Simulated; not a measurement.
**G0W0 on several functionals: SnS (Pnma)**

One-shot GW is not self-consistent; how far does the start matter for SnS (Pnma)?

Main program and level: unnamed code; G0W0 on several functionals, plane waves, PAW.

In doubt: masses and optical values from hybrid runs of this build are listed as unsure (step 4), which bears on the screening that GW takes from such a start.

## (1) The starting structure

The structure is orthorhombic, space group Pnma (No. 62). The conventional cell has a = 11.200 Å, b = 3.987 Å, c = 4.334 Å, α = 90.00°, β = 90.00°, γ = 90.00°. Sn has 3 S at 2.63 to 2.67 Å nearest. S has 3 Sn at 2.63 to 2.67 Å nearest. Farther neighbours and most contacts between anions are not listed.

The cell and positions come from the Crystallography Open Database and are kept as given unless a step says otherwise. The default PAW set here is soft_2. Its files were made with PBE.

## (2) G0W0 on PBEsol

G0W0 replaces the xc potential by the self-energy, built once from these orbitals. Only a window of levels is corrected, while the sums run over the empty bands that the input names.

This step: G0W0 on PBEsol, plane waves, PAW.

Contents of input.yaml:

```yaml
crystal:
  lattice:
    - [11.2, 0.0, 0.0]
    - [0.0, 3.987, 0.0]
    - [0.0, 0.0, 4.334]
  atoms:
    - { symbol: Sn, position: [0.1194, 0.25, 0.1198] }
    - { symbol: Sn, position: [0.3806, 0.75, 0.6198] }
    - { symbol: Sn, position: [0.6194, 0.25, 0.3802] }
    - { symbol: Sn, position: [0.8806, 0.75, 0.8802] }
    - { symbol: S, position: [0.8508, 0.25, 0.4793] }
    - { symbol: S, position: [0.6492, 0.75, 0.9793] }
    - { symbol: S, position: [0.3508, 0.25, 0.0207] }
    - { symbol: S, position: [0.1492, 0.75, 0.5207] }
kpoints:
  mp_grid: { grid: [2, 4, 4] }
hamiltonian:
  xc: pbesol
scf:
  occupations: { method: fixed }
gw:
  n_empty_bands: 1061
  ecut_chi: 180.0
  qp_bands: [v2, c2]
  qp_kpoints: band_edges
  screening: { model: contour_deformation }
```

The run is started by

```sh
$ dft run input.yaml --threads 2 --pin off --max-ram 92160MiB --backend cuda --events-out ev --progress --plain --runs-dir out --devices 1 --max-vram 13GiB  # rebuilt from the run's record
```

Numbers of over 12 decimals in the logs are rounded to 6 here.

Log:

```text
GPUs: using 1 of 1 available (devices: 1).
Engine: dft, x86_64-unknown-linux-gnu
Pseudopotentials: kind: paw
Pseudopotential: Sn, paw, valence charge 14, recommended cutoff 420 eV (normal), Sn.paw
Pseudopotential: S, paw, valence charge 6, recommended cutoff 420 eV (normal), S.paw
Functional definition: PBEsol
  exchange = pbesol_x
  correlation = pbesol_c
device memory: the entry about to start is reckoned to put 1.9 GiB on a device that reports 56.7 GiB free (of which the cap on the GPU budget leaves the run 13.0 GiB)
GPU FFT provider: cuFFT
GPU libraries: cuBLAS 13.8.2, cuFFT 12.4.0, cuSOLVER 12.3.4
Crystal: 8 atoms, lattice volume = 193.532 Å³
Basis set: ecut = 420 eV, 3783 PW (Γ)
Bands: 48, of which v1, the nominal top of the filled ones, is band 40 counted from 1 (39 counted from 0)
Symmetry: 8 space group operations
Space group: Pnma (ITA 62), of the structure as read, at distance tolerance 5.8e-5 Å
k-points: 18 of 32
Non-local potential: Sn, projectors of the file, l = 0: 2, l = 1: 2, l = 2: 2, l = 3: 2
Non-local potential: S, projectors of the file, l = 0: 2, l = 1: 2, l = 2: 2
PAW form: soft (Blöchl's): semilocal exchange-correlation on the pseudo side does not see the compensation charge
PAW frozen core: Sn, regenerated for the run's functional, and the local potential with it (the file was generated under x = pbe(κ = 0.804, μ = 0.219515), c = pbe(β = 0.066725))
PAW frozen core: S, regenerated for the run's functional, and the local potential with it (the file was generated under x = pbe(κ = 0.804, μ = 0.219515), c = pbe(β = 0.066725))
PAW one-centre angular grid: Sn, 590 points (default); XC on 64 Gauss nodes
PAW one-centre angular grid: S, 110 points (default); XC on 64 Gauss nodes
Initial density: superposition of atomic densities (neutral atoms: chi_scale 0, normalization atom), corrected by the library's trained network
Initial wavefunctions: pseudopotential atomic-orbital guess
GPU buffer pool allocated for 60750 grid points (all kernels)
GPU transforms: local potential and band sums: pruned to the plane-wave sphere, on 75×27×30
Functional: x = pbesol(κ = 0.804, μ = 0.123457), c = pbesol(β = 0.046)
SCF iter   1: F=—  HF=-27342.606792 eV  |F-HF|=—  |Δ(HF+E_count)|=         —  Δρ=5.63e-3  dr2=1.14e-1  ethr=1.77e-3  ⟨swp⟩=4.7  Hψ=2939  notcnv=0  defer=99
preconditioner: auto → Resta (q_TF=auto, 2.355 Å⁻¹)  ε∞=3.2  [insulator: Δε(μ)=0.878 eV  Ē_g=16.137 eV  n_scr=48 (ndim 8)  ℏωp=23.9 eV  f_vac=0.000  ε∞_Penn≈3.2]
SCF iter   2: F=—  HF=-27342.572822 eV  |F-HF|=—  |Δ(HF+E_count)|=   3.40e-2  Δρ=1.61e-3  dr2=5.25e-3  ethr=1.43e-4  ⟨swp⟩=2.0  Hψ=1210  notcnv=0  defer=103
SCF iter   3: F=—  HF=-27342.571558 eV  |F-HF|=—  |Δ(HF+E_count)|=   1.26e-3  Δρ=5.90e-4  dr2=6.04e-4  ethr=6.56e-6  ⟨swp⟩=2.0  Hψ=1575  notcnv=0  defer=103
SCF iter   4: F=—  HF=-27342.571589 eV  |F-HF|=—  |Δ(HF+E_count)|=   3.03e-5  Δρ=1.87e-4  dr2=6.59e-5  ethr=7.55e-7  ⟨swp⟩=1.5  Hψ=993  notcnv=0  defer=94
SCF iter   5: F=—  HF=-27342.571606 eV  |F-HF|=—  |Δ(HF+E_count)|=   1.73e-5  Δρ=2.71e-5  dr2=1.26e-6  ethr=8.24e-8  ⟨swp⟩=2.2  Hψ=1249  notcnv=0  defer=64
SCF iter   6: F=-27342.571607 eV  HF=-27342.571607 eV  |F-HF|=3.38e-8  |Δ(HF+E_count)|=   9.11e-7  Δρ=5.75e-6  dr2=7.08e-8  ethr=1.25e-10  ⟨swp⟩=11.4  Hψ=3707  notcnv=0
SCF 1 converged in 6 iterations: F = -27342.571607 eV  dr2 = 7.08e-8
  greatest PAW one-centre occupation: 0.992 electrons in one spin orbital (limit 2), on the Sn atom at site 2 (counted from 0), in its partial waves of l = 2
device memory: the entry about to start is reckoned to put 2.2 GiB (of the 2.3 GiB reckoned in all, the device holds 0.1 GiB already) on a device that reports 55.2 GiB free (of which the cap on the GPU budget leaves the run 12.9 GiB)
NSCF: frozen V_eff on 18 k-points
the band table was solved once the SCF had ended and its energy, with any forces and stress, was formed, with the checks that follow a solve (3264 applications of the Hamiltonian). They found nothing against the state; the energy, forces and stress were not computed again (output.eigenvalues in the input reference)
device memory: the entry about to start is reckoned to put 6.1 GiB on a device that reports 51.2 GiB free (of which the cap on the GPU budget leaves the run 13.0 GiB)
NSCF: frozen V_eff on 18 k-points
G₀W₀ screening: q 1/18
[... further progress lines ...]
SCF converged after 6 iterations
Free energy (F): -27342.571607 eV
Harris-Foulkes:  -27342.571607 eV  (|F-HF|=3.38e-8)
Internal energy: -27342.571607 eV  (E = F + TS)
E sigma→0 (E₀):  -27342.571607 eV
Fermi energy:    8.087891 eV
--- Per-component energies (eV) ---
  E_band       = -411.494897
  E_kinetic    = 1168.039148
  E_local      = -4305.215753  (includes V_loc(G=0)·N_el)
  E_nonlocal   = -8.281932
  E_hartree    = 2447.046001
  E_xc         = -1903.139998
  E_vxc        = -738.103692  (∫ρ·V_xc dr)
  E_paw        = -18586.935582  (= ΣΔE_a)
  E_vpaw       = -1422.023671  (= ΣTr[D̂ρ^β])
  E_aug_tail   = 0.000005  (compensation charges beyond the density's cutoff)
  E_ewald      = -6155.470652
  E_core_change = 1.387156  (= ΣΔE_core)
  E_smearing   = -0.000000  (= −TS)
  E_closure    = 0.000000  (closes the sum)
  Σ components = -27342.571607   (vs F -27342.571607, Δ=0.00e0)
--- Band table (eV; the first three rows and the last of 18) ---
  k-point 0: bands = [... 36 lower, 6.2574, 6.9514, 7.3610, 7.6204, 9.0214, 10.9869, 11.0308, 11.1350, ... 4 higher]
  k-point 1: bands = [... 36 lower, 6.7925, 6.9982, 7.5786, 7.8714, 9.4850, 9.5781, 10.5748, 10.7132, ... 4 higher]
  k-point 2: bands = [... 36 lower, 7.1549, 7.1549, 8.0414, 8.0414, 9.5922, 9.5922, 10.0916, 10.0916, ... 4 higher]
  k-point 17: bands = [... 36 lower, 6.4928, 6.4928, 6.4928, 6.4928, 10.7319, 10.7319, 10.7319, 10.7319, ... 4 higher]
--- G₀W₀: contour deformation, 7 samples at zero and on the imaginary axis and 1 off it, 32 q-points, 1061 empty bands' worth ---
  eigenvalues of the whole cell's RPA ε∞ on this k-mesh (on a slab, of 1 + 4πα/V) = 13.0594, 13.6251, 18.6884; static W/v taken at q = 0 is 0.068721
  bands read: the sum over 1101 bands ends inside a degenerate multiplet in 14 slots, whose members it reads at an even weight; the widest, k=15: bands 1101 to 1104 (counted from 1) at 1/4 each
  gw.qp_kpoints: band_edges: 9 of 18 stored k-points solved, in 1 pass; an edge of the gap read off the rows below is read off those points alone
    valence top: of the k-points left out ik 13 came nearest to being solved in a further pass, in band 39 (counted from 1, as in the quasiparticle table): it holds the edge there only if its correction is more favourable than any solved in that band by at least 0.526 eV; those differ by 0.135 eV
    conduction bottom: of the k-points left out ik 7 came nearest to being solved in a further pass, in band 41 (counted from 1, as in the quasiparticle table): it holds the edge there only if its correction is more favourable than any solved in that band by at least 0.471 eV; those differ by 0.059 eV
    ik  band        ε_KS         Σx   Σc(E_QP)       V_xc       Z   E_QP_lin       E_QP  E_QP is
     0    39      7.3610   -16.7521     1.4865   -14.7558  0.7330     6.8451     6.8512  root
     0    40      7.6204   -16.7367     1.1832   -15.0731  0.7374     7.1353     7.1400  root
     0    41      9.0214    -8.2632    -3.6131   -11.9120  0.7762     9.0571     9.0571  root
     0    42     10.9869    -6.8336    -4.2664   -11.1526  0.7631    11.0395    11.0395  root
     1    39      7.5786   -16.3373     0.9631   -14.9155  0.7416     7.1158     7.1199  root
     1    40      7.8714   -16.4467     0.6576   -15.3416  0.7461     7.4205     7.4238  root
     1    41      9.4850    -8.4238    -3.8052   -12.2933  0.7716     9.5494     9.5493  root
     1    42      9.5781    -8.7658    -3.7027   -12.4927  0.7717     9.6023     9.6023  root
     2    39      8.0414   -15.4580     0.0720   -15.0116  0.7563     7.6650     7.6671  root
     2    40      8.0414   -15.4580     0.0720   -15.0116  0.7563     7.6650     7.6671  root
     2    41      9.5922    -9.3145    -3.6132   -12.9361  0.7688     9.6006     9.6006  root
     2    42      9.5922    -9.3145    -3.6132   -12.9361  0.7688     9.6006     9.6006  root
     3    39      7.3556   -15.8433     0.9663   -14.3934  0.7425     6.8669     6.8721  root
     3    40      7.9034   -16.3174     0.4491   -15.4131  0.7514     7.4449     7.4482  root
     3    41      9.2547    -8.5355    -3.5631   -12.1043  0.7717     9.2604     9.2604  root
     3    42      9.5083    -8.1744    -3.8428   -12.0782  0.7735     9.5693     9.5692  root
     4    39      7.2638   -15.7463     0.9193   -14.3405  0.7446     6.7723     6.7773  root
     4    40      7.5280   -16.1560     0.8896   -14.7841  0.7454     7.0411     7.0456  root
     4    41      9.3663    -9.0947    -3.7324   -12.8739  0.7717     9.4131     9.4131  root
     4    42      9.9718    -8.2391    -3.9000   -12.2024  0.7669    10.0352    10.0351  root
     6    39      7.2143   -16.0899     1.0105   -14.5717  0.7451     6.7012     6.7067  root
     6    40      7.2143   -16.0899     1.0105   -14.5717  0.7451     6.7012     6.7067  root
     6    41      9.3466    -8.2141    -3.6597   -11.8983  0.7720     9.3711     9.3710  root
     6    42      9.3466    -8.2141    -3.6597   -11.8983  0.7720     9.3711     9.3710  root
[...]
12    39      7.6213   -16.2731     0.8612   -14.9410  0.7441     7.1464     7.1506  root
    12    40      7.6213   -16.2731     0.8612   -14.9410  0.7441     7.1464     7.1506  root
    12    41      9.8942    -8.8480    -3.7415   -12.6059  0.7636     9.9106     9.9106  root
    12    42      9.8942    -8.8480    -3.7415   -12.6059  0.7636     9.9106     9.9106  root
    15    39      7.0491   -15.3634     0.9125   -13.9722  0.7458     6.5656     6.5705  root
    15    40      7.0491   -15.3634     0.9125   -13.9722  0.7458     6.5656     6.5705  root
    15    41      9.7421    -9.4694    -3.7155   -13.2000  0.7645     9.7573     9.7573  root
    15    42      9.7421    -9.4694    -3.7155   -13.2000  0.7645     9.7573     9.7573  root
```

Run time: 2.4 min. Hardware: 1 × NVIDIA H100 80GB HBM3 (shared by 6 runs) with 2 threads of AMD EPYC 7R13 (Zen 3), shared host; peak memory 5.4 GiB; 3.7 min of CPU time.

Reading the cycles: dr2 is the Hartree energy of the density residual (eV), the measure of convergence; HF is the Harris–Foulkes estimate of the energy, which meets the free energy F at convergence.

This step gave:

| Property | Result |
| --- | --- |
| bands summed | 1101 |
| RPA ε∞ on this mesh (eigenvalues) | 13.06, 13.63, 18.69 |
| plane waves in the screening matrix | 1065 |
| q-points in the mesh | 32 |
| G0W0 gap on the mesh | 1.371 eV |
| k of the valence top | -0.5, 0, -0.5 |
| k of the conduction bottom | 0, 0, 0 |
| starting gap on the mesh | 0.9335 eV |
| Z at the valence top | 0.7551 |
| Z at the conduction bottom | 0.7762 |
| least direct G0W0 gap on the computed points | 1.812 eV |

The gap on the mesh goes from 0.93 eV to 1.37 eV, a correction of +0.44 eV. Between the two edge states, bare exchange in place of the xc potential would open the gap by 4.19 eV, and correlation takes back 3.75 eV.

## (3) G0W0 on PBE

One-shot GW remembers its start. Another functional's orbitals and levels show by how much.

This step: G0W0 on PBE, plane waves, PAW.

input.yaml: that of step 2 with these lines changed.

```diff
@@ -17,3 +17,3 @@
 hamiltonian:
-  xc: pbesol
+  xc: pbe
 scf:
```

Log:

```text
GPUs: using 1 of 1 available (devices: 1).
[...]
GPU FFT provider: cuFFT
GPU libraries: cuBLAS 13.8.2, cuFFT 12.4.0, cuSOLVER 12.3.4
Crystal: 8 atoms, lattice volume = 193.532 Å³
Basis set: ecut = 420 eV, 3783 PW (Γ)
Bands: 48, of which v1, the nominal top of the filled ones, is band 40 counted from 1 (39 counted from 0)
Symmetry: 8 space group operations
[...]
k-points: 18 of 32
[...]
GPU buffer pool allocated for 60750 grid points (all kernels)
[...]
SCF iter   1: F=—  HF=-27708.697787 eV  |F-HF|=—  |Δ(HF+E_count)|=         —  Δρ=1.55e-3  dr2=6.80e-3  ethr=1.77e-3  ⟨swp⟩=4.7  Hψ=2938  notcnv=0  defer=99
[...]
SCF iter   6: F=-27708.694846 eV  HF=-27708.694846 eV  |F-HF|=3.04e-9  |Δ(HF+E_count)|=   1.77e-7  Δρ=3.09e-6  dr2=1.56e-8  ethr=1.25e-10  ⟨swp⟩=10.6  Hψ=3367  notcnv=0
SCF 1 converged in 6 iterations: F = -27708.694846 eV  dr2 = 1.56e-8
[...]
NSCF: frozen V_eff on 18 k-points
[...]
G₀W₀ screening: q 1/18
[... further progress lines ...]
SCF converged after 6 iterations
Free energy (F): -27708.694846 eV
[...]
Internal energy: -27708.694846 eV  (E = F + TS)
E sigma→0 (E₀):  -27708.694846 eV
Fermi energy:    8.232163 eV
[...]
--- Band table (eV; the first three rows and the last of 18) ---
  k-point 0: bands = [... 36 lower, 6.3685, 7.0867, 7.4820, 7.7446, 9.2216, 11.2101, 11.2567, 11.3265, ... 4 higher]
  k-point 1: bands = [... 36 lower, 6.9298, 7.1258, 7.7107, 8.0019, 9.6840, 9.7823, 10.7687, 10.8885, ... 4 higher]
  k-point 2: bands = [... 36 lower, 7.3062, 7.3062, 8.1938, 8.1938, 9.7886, 9.7886, 10.2701, 10.2701, ... 4 higher]
  k-point 17: bands = [... 36 lower, 6.6208, 6.6208, 6.6208, 6.6208, 10.9260, 10.9260, 10.9260, 10.9260, ... 4 higher]
[...]
0    39      7.4820   -16.8428     1.5319   -14.7604  0.7338     6.9245     6.9315  root
     0    40      7.7446   -16.7957     1.2150   -15.0590  0.7384     7.2174     7.2229  root
     0    41      9.2216    -8.2328    -3.5916   -11.7273  0.7771     9.1246     9.1244  root
     0    42     11.2101    -6.8479    -4.2379   -11.0023  0.7636    11.1267    11.1265  root
     1    39      7.7107   -16.3673     0.9832   -14.8733  0.7428     7.1947     7.1998  root
     1    40      8.0019   -16.5083     0.6941   -15.3126  0.7472     7.4961     7.5004  root
     1    41      9.6840    -8.4111    -3.7779   -12.1286  0.7725     9.6236     9.6236  root
     1    42      9.7823    -8.7101    -3.6967   -12.3099  0.7728     9.6855     9.6853  root
[...]
15    39      7.1934   -15.4274     0.9602   -13.9044  0.7469     6.6239     6.6307  root
    15    40      7.1934   -15.4274     0.9602   -13.9044  0.7469     6.6239     6.6307  root
    15    41      9.9287    -9.4222    -3.6990   -13.0351  0.7658     9.8427     9.8426  root
    15    42      9.9287    -9.4222    -3.6990   -13.0351  0.7658     9.8427     9.8426  root
```

Elapsed: 55 s, on 1 × NVIDIA H100 80GB HBM3 (shared by 6 runs) with 2 threads; peak memory 5.4 GiB; 78 s of CPU time.

Numbers from this step:

| Property | Result |
| --- | --- |
| bands summed | 1101 |
| RPA ε∞ on this mesh (eigenvalues) | 12.51, 13.14, 17.36 |
| plane waves in the screening matrix | 1065 |
| q-points in the mesh | 32 |
| G0W0 gap on the mesh | 1.369 eV |
| k of the valence top | -0.5, 0, -0.5 |
| k of the conduction bottom | 0, 0, 0 |
| starting gap on the mesh | 0.9894 eV |
| Z at the valence top | 0.7560 |
| Z at the conduction bottom | 0.7771 |
| least direct G0W0 gap on the computed points | 1.820 eV |

Against the run with 2×4×4 mesh, 1061 empty bands, screening to 180 eV on PBEsol, the gap moves by −0.002 eV, while the start moved by +0.06 eV.

## (4) G0W0 on HSE06

This step: G0W0 on HSE06, plane waves, PAW.

input.yaml: that of step 3 with these lines changed.

```diff
@@ -17,3 +17,3 @@
 hamiltonian:
-  xc: pbe
+  xc: hse06
 scf:
```

Log:

```text
GPUs: using 1 of 1 available (devices: 1).
[...]
davidson cushion auto → on  (no smearing: the cushion is to keep the highest requested band from converging to the state above it; pin scf.eigensolver.cushion to override)
[...]
GPU FFT provider: cuFFT
GPU libraries: cuBLAS 13.8.2, cuFFT 12.4.0, cuSOLVER 12.3.4
Crystal: 8 atoms, lattice volume = 193.532 Å³
Basis set: ecut = 420 eV, 3783 PW (Γ)
[...]
1    41      9.9264    -8.1414    -3.7215   -11.6924  0.7950     9.7563     9.7559  root
     1    42     10.0062    -8.4016    -3.6906   -11.9048  0.7951     9.8192     9.8188  root
[...]
15    39      6.7977   -15.4327     0.8900   -14.2279  0.7727     6.4814     6.4829  root
    15    40      6.7977   -15.4327     0.8900   -14.2279  0.7727     6.4814     6.4829  root
    15    41     10.1498    -9.0020    -3.6741   -12.4945  0.7895     9.9686     9.9682  root
    15    42     10.1498    -9.0020    -3.6741   -12.4945  0.7895     9.9686     9.9682  root
[key lines of the parts left out:]
Free energy (F): -27727.031583 eV
Fermi energy:    8.029860 eV
```

Wall time 6.7 min (1 × NVIDIA H100 80GB HBM3 (shared by 6 runs) with 2 threads); peak memory 5.7 GiB.

Numbers from this step:

```
bands summed                                 : 1101
RPA ε∞ on this mesh (eigenvalues)            : 9.791, 10.47, 12.24
plane waves in the screening matrix          : 1065
G0W0 gap on the mesh                         : 1.574 eV
k of the valence top                         : -0.5, 0, -0.5
k of the conduction bottom                   : 0, 0, 0
starting gap on the mesh                     : 1.381 eV
least direct G0W0 gap on the computed points : 2.046 eV
```

Against the run with 2×4×4 mesh, 1061 empty bands, screening to 180 eV on PBE, the gap moves by +0.20 eV, while the start moved by +0.39 eV.

## (5) Side by side

All on the 2×4×4 mesh with 1061 empty bands and screening to 180 eV. Times are wall times on 1 × NVIDIA H100 80GB HBM3 (shared by 6 runs) with 2 threads of AMD EPYC 7R13 (Zen 3), shared host, good to a factor of about two.

```
 start  starting gap (eV)  shift (eV)  G0W0 gap (eV)  RPA ε∞ (harmonic mean)  Z (valence, conduction)     time
PBEsol               0.93       +0.44           1.37                   14.74               0.76, 0.78  2.4 min
   PBE               0.99       +0.38           1.37                   14.04               0.76, 0.78     55 s
 HSE06               1.38       +0.19           1.57                   10.74               0.78, 0.80  6.7 min
```

How the two edges are built up, in eV (the quasiparticle level is the starting level plus Σx plus Σc less Vxc):

```
   run               edge  start      Σx     Σc     Vxc     Z    QP
PBEsol        valence top   8.09  -16.02   0.14  -15.48  0.76  7.69
PBEsol  conduction bottom   9.02   -8.26  -3.61  -11.91  0.78  9.06
   PBE        valence top   8.23  -16.10   0.19  -15.43  0.76  7.76
   PBE  conduction bottom   9.22   -8.23  -3.59  -11.73  0.78  9.12
 HSE06        valence top   8.03  -16.08   0.18  -15.54  0.78  7.67
 HSE06  conduction bottom   9.41   -7.97  -3.56  -11.36  0.80  9.24
```

For a hybrid start, Vxc holds its share of exact exchange.

## (6) Summary of results

```json
{
 "G0W0@PBEsol": "1.37 eV (start 0.93 eV)",
 "G0W0@PBE": "1.37 eV (start 0.99 eV)",
 "G0W0@HSE06": "1.57 eV (start 1.38 eV)",
 "known limits": "not at the basis limit; no spin-orbit coupling; coarse k mesh"
}
```

**Reading.** The starting gaps span 0.45 eV and the G0W0 gaps 0.20 eV. Between PBEsol and HSE06, 0.20 eV of the 0.45 eV survives, 45 %. HSE06 screens less than PBEsol (ε∞ 10.74 against 14.74). Of the 0.20 eV by which its G0W0 gap is higher, the correlation part gives +0.01 eV, and exchange with the one-particle terms, which follow the orbitals, +0.19 eV. The smallest correction, +0.19 eV, is on HSE06, the start nearest to reproducing itself. Bands and cutoff are finite, so the gap is not at the basis limit. The miss can reach some tenths of an eV and take either sign; the mesh is an error of its own. The 2×4×4 mesh is coarse for this cell (its supercell is 16 Å along the shortest edge). The RPA ε∞ on it, from the PBEsol start, is 13.06, 13.63 and 18.69; such meshes misread the long-range screening, most where the gap is narrow. The many-body steps are scalar-relativistic: spin-orbit coupling is not in them.

[Paths, hosts, dates, memory and timing lines, banners, echoed tables and standing remarks are left out of the program output.]

[Logs are printed without paths, hosts, clocks, repeated set-up lines and the standing remarks that a program may print on its own settings, such as how far it seeks lower states.]

[Runs of the session that timed out or met a known fault of the program may be left out.]

[Cells called generated may have been cut or substituted from an entry of the Crystallography Open Database or the Materials Project.]

[Hosts, paths, dates, database ids (printed as entryN), source tags and the programs' standing remarks are cut or masked in the printed files.]
